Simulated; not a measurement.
# Monolayer MgWBr4O: surface electronic structure, part 3 of 5

Wanted: the bands by layer, the work function or ionisation potential, and valence spectra of monolayer MgWBr4O.

DFT, PBE, plane-wave PAW, default files, scalar-relativistic (the session's first sound run).

So far, work function, upper face (eV): step 3 (relaxation) 4.68.

## (4) Bands by layer

The main run: bands along the zone's path, the projected DOS and the planar potential.

Contents of input.yaml:

```yaml
crystal:
  lattice:
    - [7.1520062933, 0.0634774299, 0.0]
    - [6.1134385922, 3.7122893184, 0.0]
    - [0.0, 0.0, 19.4730590854]
  atoms:
    - { symbol: Br, position: [0.5909051883, 0.5909051883, 0.6119622804] }
    - { symbol: Br, position: [0.3247423355, 0.3247423355, 0.5766399347] }
    - { symbol: Mg, position: [0.1539440635, 0.1539440635, 0.5249681589] }
    - { symbol: O, position: [0.9898480234, 0.9898480234, 0.5082094916] }
    - { symbol: W, position: [0.4730838736, 0.4730838736, 0.4984364019] }
    - { symbol: Br, position: [0.640679111, 0.640679111, 0.4286176493] }
    - { symbol: Br, position: [0.3761664477, 0.3761664477, 0.3940172192] }
kpoints:
  mp_grid: { grid: [8, 8, 1] }
scf:
  occupations: { method: fermi_dirac, width: 0.02 }
  n_extra_bands: 12
hamiltonian:
  xc: pbe
  pseudopotentials: { kind: paw }
output:
  forces: true
  write_potential: true
  volumetric_format: []
  efg: { contact_densities: true }
  dos:
    projected: true
    de: 0.05
    e_range: [-30, 12]
    method: { smearing: { sigma: 0.12, scheme: gaussian } }
  eigenstates:
    kpoints:
      - [0.5, 0.0, 0.0]
      - [0.46428571, 0.0, 0.0]
      - [0.42857143, 0.0, 0.0]
      - [0.39285714, 0.0, 0.0]
      - [0.35714286, 0.0, 0.0]
      - [0.32142857, 0.0, 0.0]
      # [... 40 more points ...]
      - [0.03846154, -0.03846154, 0.0]
      - [0.01923077, -0.01923077, 0.0]
    e_range: [-8.0, 6.0]
    unfold:
      supercell_matrix: [[1, 0, 0], [0, 1, 0], [0, 0, 1]]
      layers:
        axis: 3
        edges: [0.188605, 0.421822, 0.46679, 0.53919, 0.575763, 0.817374]
efield:
  axis: 3
  dipole_correction: true
```

Started as:

```
dft run input.yaml --threads 2 --pin off --max-ram 4096MiB --backend cpu --events-out ev --progress --plain --runs-dir out
```

Numbers of over 12 decimals in the logs are rounded to 6 here.

Log:

```text
[...]
W: output.efg is read without spin–orbit coupling, which moves field gradients at and beside such atoms by some per cent and up to a factor of two; PAW files take it under magnetization.noncollinear and magnetization.spin_orbit
[...]
Crystal: 7 atoms, lattice volume = 509.459 Å³
Basis set: ecut = 420 eV, 9933 PW (Γ), exchange–correlation on 96×96×270 points (8 copies of the dense FFT grid, shifted against one another)
Bands: 41, of which v1, the nominal top of the filled ones, is band 29 counted from 1 (28 counted from 0)
Symmetry: 2 space group operations
[...]
k-points: 21 of 64 (time reversal used)
[...]
SCF iter   1: F=—  HF=-24013.827622 eV  |F-HF|=—  |Δ(HF+E_count)|=         —  Δρ=4.19e-3  dr2=1.19e-1  ethr=1.77e-3  p=-0.020 e·Å  D=-7.18e-3 V/Å  ΔV_dip=0.14 eV  dr2_dipole=9.15e-3  V_vac-E_F(+/−)=4.80/4.66 eV  ⟨swp⟩=9.8  Hψ=5002  notcnv=0  defer=15
[...]
SCF iter  13: F=-24013.806508 eV  HF=-24013.806508 eV  |F-HF|=9.26e-9  |Δ(HF+E_count)|=   3.87e-8  Δρ=1.99e-6  dr2=4.21e-8  ethr=1.72e-10  p=0.024 e·Å  D=8.51e-3 V/Å  ΔV_dip=-0.17 eV  dr2_dipole=1.65e-9  V_vac-E_F(+/−)=4.68/4.84 eV  ⟨swp⟩=24.0  Hψ=7713  notcnv=0
SCF 1 converged in 13 iterations: F = -24013.806508 eV  dr2 = 4.21e-8
[...]
NSCF: frozen V_eff on 48 k-points
efield: sawtooth ramp at fractional position 0.9530 (kept from the solve that this one continues, or follows in the run), width 0.1000; the density the first Hamiltonian is built on has a dipole p = 0.024 e·Å; the dipole correction subtracts the counter field D = 8.51e-3 V/Å, which shifts the + side's vacuum level by -0.17 eV against the − side's; the planar-averaged density in the ramp window peaks in size at 8.7e-7 e/Å³
[...]
SCF converged after 13 iterations
Free energy (F): -24013.806508 eV
[...]
Internal energy: -24013.795204 eV  (E = F + TS)
E sigma→0 (E₀):  -24013.800856 eV
Entropy (-TS):   -0.011304 eV (-1.615 meV/atom)
Fermi energy:    -1.062337 eV
Dipole field:    D = 0.008477 V/Å  (p = 0.023866 e·Å, saw-weighted, corrected)
Work function:   Φ+ = 4.6776 eV   Φ− = 4.8426 eV
[...]
--- Forces (eV/Å), atoms counted from 1 ---
  atom   1  Br     0.00247937     0.00070571     0.07382693
  atom   2  Br     0.01265116     0.00360092     0.06832887
  atom   3  Mg    -0.01285082    -0.00365775     0.00907258
  atom   4  O      0.01645937     0.00468486     0.02438733
  atom   5  W     -0.01994699    -0.00567755    -0.03564170
  atom   6  Br    -0.00797452    -0.00226980    -0.06060518
  atom   7  Br     0.00916517     0.00260870    -0.07934552
  max |Σ_I F_I| component: 2.33e-5 eV/Å
--- PAW observables at the nuclei: V_zz in 10²¹ V/m², potentials from the cell's mean, atoms counted from 1 ---
  atom   1  Br V_zz =   +14.437283   η = 0.3362   by run symmetry: allowed
            electrostatic potential = -4898.639638 V   contact ρ = 293242.187602 e/Å³
  atom   2  Br V_zz =   +27.513616   η = 0.6723   by run symmetry: allowed
            electrostatic potential = -4898.828276 V   contact ρ = 293240.420730 e/Å³
  atom   3  Mg V_zz =    -0.665774   η = 0.4326   by run symmetry: allowed
            electrostatic potential = -1091.706687 V   contact ρ = 7796.648490 e/Å³
  atom   4  O  V_zz =    -2.217147   η = 0.4019   by run symmetry: allowed
            electrostatic potential = -611.617102 V   contact ρ = 2157.491519 e/Å³
  atom   5  W  V_zz =   -21.678764   η = 0.5804   by run symmetry: allowed
            electrostatic potential = -14790.590725 V   contact ρ = 8821973.095441 e/Å³
  atom   6  Br V_zz =   +15.936782   η = 0.2490   by run symmetry: allowed
            electrostatic potential = -4898.409403 V   contact ρ = 293243.508404 e/Å³
  atom   7  Br V_zz =   +25.140779   η = 0.7789   by run symmetry: allowed
            electrostatic potential = -4899.019089 V   contact ρ = 293243.908032 e/Å³
--- Band table (eV; the first three rows and the last of 21) ---
  k-point 0: bands = [... 25 lower, -3.6507, -3.6407, -3.5426, -1.3186, -1.2858, -0.4469, 1.1563, 1.5354, ... 8 higher]
  k-point 1: bands = [... 25 lower, -3.8664, -3.7075, -3.5784, -1.2980, -1.0364, -0.6741, 1.2221, 1.7125, ... 8 higher]
  k-point 2: bands = [... 25 lower, -4.0818, -3.8356, -3.6576, -1.2037, -0.5618, -0.2588, 1.2380, 2.0023, ... 8 higher]
  k-point 20: bands = [... 25 lower, -3.9294, -3.7418, -3.4191, -1.3360, -1.0262, -0.4197, 0.8518, 1.7503, ... 8 higher]
```

The job ended after 1.7 min (2 threads of Arm Neoverse V2, shared host; peak memory 1.2 GiB; 3.4 min of CPU time).

Numbers from this step:

| Quantity | Value |
| --- | --- |
| free energy | -24013.8065 eV |
| energy at zero smearing | -24013.8009 eV |
| smearing term TS | 0.01130 eV |
| Fermi energy | -1.062 eV |
| zero of energy | Fermi level |
| share of occupied states in no projected shell | 0.008 of the occupied states in the window |
| DOS at the Fermi level | 6.309 states/eV/cell |
| work function, upper face | 4.677 eV |
| work function, lower face | 4.843 eV |

A(k,E), total over k along the path and E. Zero: Fermi level.

Values in eV⁻¹, 12 rows by 16 columns, each cell a mean:
```
1.5 2.4 3.0 3.7 3.5 3.8 4.3 4.2 4.4 3.4 2.2 1.8 2.0 2.5 3.2 3.5
0.7 1.3 1.0 1.1 1.6 1.6 1.4 1.4 1.5 1.5 1.6 1.0 0.7 1.1 1.1 1.6
1.4 1.1 1.3 1.8 1.9 1.8 1.7 1.3 0.9 0.9 0.9 1.3 1.6 1.3 1.7 1.9
2.3 1.6 0.7 0.8 0.9 0.9 0.9 0.9 0.8 1.0 1.8 2.4 1.8 0.7 0.6 0.9
0.2 1.0 1.7 1.2 0.9 0.9 1.0 1.1 1.5 1.6 1.0 0.2 0.6 1.6 1.5 0.9
0.7 0.9 0.9 1.4 1.7 1.6 1.5 1.6 1.3 0.9 0.7 0.7 0.9 0.8 1.3 1.6
0.1 0.1 0.1 0.1 0.1 0.1 0.1 0.1 0.1 0.1 0.1 0.1 0.1 0.1 0.1 0.1
2.0 2.4 3.1 4.0 3.8 4.0 3.9 4.0 3.4 2.6 2.5 2.3 2.5 2.8 3.8 3.9
3.9 3.6 3.9 3.4 3.7 3.8 3.7 3.2 3.7 4.1 4.1 3.9 3.7 3.7 3.3 3.6
3.5 3.2 2.6 2.4 1.8 1.9 2.2 2.7 2.9 2.8 3.0 3.3 3.6 3.0 2.5 1.9
1.3 1.9 2.4 2.4 2.6 2.7 2.3 2.2 2.1 1.8 1.6 1.3 1.5 1.9 2.4 2.6
1.4 1.0 0.7 0.8 0.8 0.6 0.6 0.6 0.9 0.6 0.9 1.5 1.0 0.6 0.9 0.8
```
Columns: k along the path (Å⁻¹) from 0 to 2.97 (not evenly spaced); rows upwards: E (eV) from -7.7 to 5.7.

A(k,E), top over k along the path and E. Zero: Fermi level.

Ten even steps from '0' (0.01 eV⁻¹) to '9' (2.50 eV⁻¹), each cell a mean:
```
014323442223433445632233312432
221243234455555574222211243234
000000223333333101100000000223
111111000000111111111111111000
111111211112101000001111111211
000000122210000000000000000122
000000000000000000000000000000
000000000000000000000000000000
000000000000000000000000000000
000000000000011000000000000000
000000000000000000000000000000
000000000000000000000000000000
000000000000000000000000000000
111122333334333332111111122333
555677888998677844565665566888
445545433324444467543454656433
333332111111222232355455332111
443111111111111112333232111111
122221000012222221111222321000
000011222210000001000000011222
000000000000000000000000000000
000000000000000000000000000000
```
Columns: k along the path (Å⁻¹) from 0 to 2.97 (not evenly spaced); rows upwards: E (eV) from -7.7 to 5.7.

A(k,E), middle over k along the path and E. Zero: Fermi level.

Values in eV⁻¹, 12 rows by 16 columns, each cell a mean:
```
0.45 0.45 0.51 0.73 0.71 0.68 0.56 0.48 0.57 0.54 0.50 0.50 0.51 0.40 0.60 0.70
0.25 0.45 0.30 0.10 0.13 0.17 0.23 0.30 0.44 0.53 0.56 0.36 0.26 0.39 0.12 0.13
0.57 0.42 0.48 0.67 0.73 0.65 0.67 0.56 0.38 0.37 0.37 0.52 0.64 0.51 0.63 0.71
1.55 0.98 0.33 0.37 0.38 0.39 0.42 0.43 0.37 0.48 1.08 1.60 1.15 0.38 0.29 0.40
0.16 0.75 1.21 0.75 0.54 0.56 0.66 0.66 0.92 1.07 0.73 0.15 0.42 1.16 0.98 0.54
0.35 0.45 0.46 0.80 0.92 0.87 0.83 0.89 0.73 0.49 0.37 0.35 0.44 0.42 0.70 0.90
0.02 0.02 0.02 0.03 0.03 0.03 0.03 0.03 0.03 0.02 0.02 0.02 0.02 0.02 0.03 0.03
0.21 0.28 0.40 0.51 0.44 0.48 0.53 0.58 0.47 0.34 0.29 0.24 0.28 0.35 0.50 0.46
0.59 0.56 0.64 0.70 0.93 0.92 0.78 0.62 0.61 0.57 0.57 0.58 0.57 0.58 0.60 0.88
0.71 0.66 0.69 0.82 0.63 0.64 0.71 0.80 0.85 0.72 0.62 0.67 0.75 0.70 0.80 0.67
0.43 0.75 1.09 1.08 1.28 1.31 1.28 1.30 1.12 0.97 0.67 0.41 0.54 0.82 1.07 1.27
0.93 0.68 0.51 0.62 0.47 0.39 0.34 0.38 0.73 0.44 0.61 0.97 0.69 0.40 0.73 0.52
```
Columns: k along the path (Å⁻¹) from 0 to 2.97 (not evenly spaced); rows upwards: E (eV) from -7.7 to 5.7.

A(k,E), bottom over k along the path and E. Zero: Fermi level.

Ten even steps from '_' (0.01 eV⁻¹) to '@' (1.89 eV⁻¹), each cell a mean:
```
__..====::--====----==++++----++**%%##==::....::==::::====--
::....::====::------==++##@@@@##**--::..........::==++::::--
____________::::----::..__________....________________::::--
............____________..............................______
____........::........::..__....__________............::....
__......____..::::::::__________________..__..________..::::
__________________________....____..________________________
____________________________________________________________
__________..........................________________........
....................................____....................
____________________________________________________________
____________________________________________________________
____________________________________________________________
--------++**%%%%##%%%%%%##++++**##**====----======++**%%%%##
%%%%####**++--------======++++++==++####**####******++==----
----------==----------==============------------==--==------
------====--::--::::......::::::::::--====--========----::::
++====--::------::----======--------======--====--::::::::::
....::::........................__........::::::::..........
__________....______________________________________......__
____________________________________________________________
____________________________________________________________
```
Columns: k along the path (Å⁻¹) from 0 to 2.97 (not evenly spaced); rows upwards: E (eV) from -7.7 to 5.7.

Peaks of A(k,E) at the labelled points: for each region the eleven nearest the zero at most, each over 6 % of that point's highest, and the highest may be left out; weight and spread sum the levels within three half widths or 0.3 eV, so near peaks share levels. Peaks of the spectral function, the first 40 of 176 rows:

```tsv
point	weight on	E (eV)	A (1/eV)	weight near the peak	rms spread of levels (eV)
S	total	-3.72	7.137	2	0.11
S	total	-3.4	7.789	3	0.119
S	total	-3.28	8.016	3	0.119
S	total	-3.12	7.117	3	0.119
S	total	-2.58	6.506	1	0
S	total	-0.02	6.193	1	0
S	total	1.46	6.341	1	0
S	total	2	6.732	2	0.113
S	total	2.22	6.711	2	0.113
S	total	3.18	6.445	2	0.135
S	total	3.44	6.624	2	0.135
S	top	-4.1	2.636	0.75	0.075
S	top	-3.94	2.786	1.101	0.151
S	top	-3.72	2.469	0.726	0.11
S	top	-3.28	2.402	0.978	0.095
S	top	-3.12	3.994	0.978	0.095
S	top	-2.58	1.035	0.154	0
S	top	-0.02	0.428	0.069	0
S	top	2	0.262	0.173	0.089
S	top	2.22	0.909	0.173	0.089
S	top	3.18	1.591	0.43	0.133
S	top	3.44	1.206	0.43	0.133
S	middle	-3.72	1.337	0.338	0.109
S	middle	-3.4	0.99	0.326	0.108
S	middle	-3.28	1.019	0.326	0.108
S	middle	-3.12	0.561	0.326	0.108
S	middle	-2.58	0.669	0.102	0
S	middle	-0.02	3.168	0.512	0
S	middle	1.46	5.12	0.812	0
S	middle	2	4.755	1.207	0.111
S	middle	2.22	3.353	1.207	0.111
S	middle	3.18	2.426	0.782	0.135
S	middle	3.44	2.698	0.782	0.135
S	bottom	-3.72	1.062	0.291	0.11
S	bottom	-3.4	4.486	1.045	0.089
S	bottom	-3.28	2.63	1.045	0.089
S	bottom	-3.12	0.91	1.045	0.089
S	bottom	-2.58	3.129	0.487	0
S	bottom	-0.02	0.962	0.155	0
S	bottom	1.46	0.385	0.06	0
```

The DOS has structure finer than the step of the table below, so its rows give means over 1 eV, whole bins alone (the curve runs from -22.7 to 5.33 eV). Peaks (eV: height): total -15.7: 9.18, -4.0: 8.77, -3.4: 11.6, -2.7: 9.80; Br 4p -4.8: 6.33, -4.0: 7.76, -3.4: 10.7, -2.7: 8.89; W 5d -0.1: 5.15, 0.4: 2.60, 1.6: 1.53, 2.2: 3.02; O 2p -8.8: 1.49, -7.0: 2.32, -6.6: 2.56, -6.1: 1.98; Mg 3s -16.2: 0.442, -5.3: 0.246, 3.6: 1.45, 4.6: 0.213.

* holds the states left over by the projection beside any projected weight of its own, shared among the starred shells. Table of DOS by E, zero at the Fermi level; means over each step; 7 of 10 lines; values in states/eV/cell:

```tsv
E (eV)	total	Br 4p	W 5d	O 2p	Mg 3s	W 6s	W 6p*
-22	0	0	0	0	0	0	0
-21	0.731	0.00218	0.0942	6.6e-4	0.00741	0.0666	0.00245
-20	1.20	0.00350	0.0684	0.00200	0.0127	0.0459	0.0238
-19	0.0641	1.9e-4	9.7e-4	3.4e-5	7.1e-4	4.7e-5	0.00177
-18	0	0	0	0	0	0	0
-17	0.00167	0	4.0e-5	0	1.8e-4	6.7e-5	0
-16	5.45	0.0253	0.121	0.00843	0.158	0.127	0.00362
-15	2.55	0.00995	0.0870	0.00193	0.00900	0.0413	0.00417
-14	0	0	0	0	0	0	0
-13	0	0	0	0	0	0	0
-12	0	0	0	0	0	0	0
-11	0	0	0	0	0	0	0
-10	1.4e-5	0	0	9.5e-6	0	1.1e-6	0
-9	0.746	0.0126	0.167	0.504	0.00193	0.0472	0.00424
-8	0.504	0.0156	0.114	0.339	0.00563	0.0107	0.00731
-7	2.40	0.459	0.471	1.28	0.0910	0.0163	0.0207
-6	4.02	1.75	0.526	1.35	0.0749	0.169	0.0408
-5	5.83	4.16	0.776	0.531	0.133	0.0615	0.0438
-4	6.91	6.03	0.314	0.388	0.0362	0.0104	0.0535
-3	8.92	8.12	0.279	0.418	0.0125	0.00476	0.0399
-2	0.672	0.597	0.0524	0.0169	0.00117	8.9e-5	0.00204
-1	0.00404	9.2e-4	0.00302	1.6e-5	2.2e-5	0	2.6e-5
0	3.42	0.709	2.50	0.0851	0.0293	0.00115	0.0387
1	1.79	0.171	1.25	0.279	0.0135	6.4e-4	0.0278
2	2.78	0.649	1.62	0.218	0.0319	0.0225	0.0736
3	2.83	0.592	0.647	0.105	0.578	0.300	0.223
4	1.81	0.256	0.0945	0.0363	0.504	0.0498	0.409
```

Simulated valence spectra by photon energy, shown to 13 eV, since a deeper line would dwarf them at some energies; the 100 % can be that line's tail at the edge; this run's widths, added to any smearing of the DOS itself: Gaussian 0.15 eV, Lorentzian 0.2 eV plus 0.05 an eV of depth. Table of intensity by binding energy, zero at the Fermi level; values in % of the maximum within 13 eV:

```tsv
binding energy (eV)	21.2 eV	150 eV	250 eV	1486.7 eV	8047.8 eV
-1	1.44	1.33	1.13	1.71	2.08
0	32.9	15.0	12.1	42.3	51.6
1	3.87	3.49	3.17	4.39	5.02
2	11.1	10.5	10.5	11.9	12.5
3	88.1	87.7	87.8	87.7	87.4
4	79.8	79.7	78.4	81.1	82.8
5	59.3	64.6	55.8	63.5	71.2
6	37.4	67.3	41.5	33.3	38.8
7	22.3	53.2	26.6	17.6	21.1
8	8.43	22.4	10.6	6.39	8.13
9	6.45	18.4	8.38	4.85	6.87
10	1.49	4.28	2.47	1.92	3.47
11	0.763	2.83	1.94	1.74	3.82
12	-	3.03	2.27	2.18	5.48
```

Maxima picked by a test of local sharpness, so broad peaks and shoulders can be missing; peaks within 0.45 eV of a curve's cut are left out. Valence peaks, by row:

```tsv
photon energy (eV)	binding energy (eV)	height (% of the maximum within 13 eV)	main shell	its share (%)
21.2	8.8	7.29	O 2p	53.13
21.2	4.8	63.57	Br 4p	76.7
21.2	3.3	100	Br 4p	92.85
21.2	0.15	45.52	W 5d	78.9
150	20.15	38.87	O 2s	95.16
150	15.7	85.58	Br 4s	96.48
150	8.8	20.79	O 2p	86.14
150	7.85	23.67	O 2p	82.78
150	6.5	67.39	O 2p	76.2
150	5.7	69.04	O 2p	55.13
150	3.3	100	Br 4p	79.98
150	0.15	20.39	W 5d	52.06
250	20.15	27.14	O 2s	94.56
250	15.7	69.36	Br 4s	96.92
250	8.8	9.408	O 2p	73.86
250	4.75	58.7	Br 4p	81.13
250	3.3	100	Br 4p	91.58
250	0.15	16.4	Br 4p	53.68
1487	20.2	10.84	O 2s	76.77
1487	15.65	71.77	Br 4s	95.85
1487	8.75	5.378	W 5d	57.84
1487	4.8	69.05	Br 4p	75.42
1487	3.35	100	Br 4p	94.36
1487	0.15	58.58	W 5d	81.87
8048	15.65	208.1	Br 4s	97.86
8048	8.8	7.422	W 5d	52.59
8048	4.8	76.83	Br 4p	67.93
8048	3.35	100	Br 4p	92.17
8048	0.15	71.41	W 5d	83.92
```

From the Fermi level. The planar mean, electrostatic potential by z:

z (Å), planar mean, electrostatic potential (eV) and a bar from the least value:
```
      0.0        4.8 ##############################
      0.5        4.8 ##############################
      1.0        4.8 ##############################
      1.5        4.8 ##############################
      2.0        4.8 ##############################
      2.5        4.8 ##############################
      3.0        4.8 ##############################
      3.5        4.8 ##############################
      4.0        4.8 ##############################
      4.5        4.8 ##############################
      5.0        4.8 ##############################
      5.5        4.8 ##############################
      6.0        4.7 ##############################
      6.5        4.3 #############################
      7.0        1.9 ########################
      7.5       -2.9 ###############
      8.0       -6.4 ########
      8.5       -4.4 ############
      9.0       -3.3 ##############
      9.5       -7.2 ######
     10.0      -10.4 
     10.5       -6.3 ########
     11.0       -5.2 ##########
     11.5       -6.8 #######
     12.0       -3.9 #############
     12.5        0.9 ######################
     13.0        3.9 ############################
     13.5        4.5 #############################
     14.0        4.6 ##############################
     14.5        4.7 ##############################
     15.0        4.7 ##############################
     15.5        4.7 ##############################
     16.0        4.7 ##############################
     16.5        4.7 ##############################
     17.0        4.7 ##############################
     17.5        4.7 ##############################
     18.0        4.7 ##############################
     18.5        4.7 ##############################
     19.0        4.7 ##############################
```

(Continued in part 4 of 5.)

[Logs are printed without paths, hosts, clocks, repeated set-up lines and the standing remarks that a program may print on its own settings, such as how far it seeks lower states.]

[Hosts, paths, dates, database ids (printed as entryN), source tags and the programs' standing remarks are cut or masked in the printed files.]

[Maps of the electrostatic potential energy from the program leave out the sawtooth potential of an applied field or a dipole correction, so their vacuum need not be flat; work functions include it.]
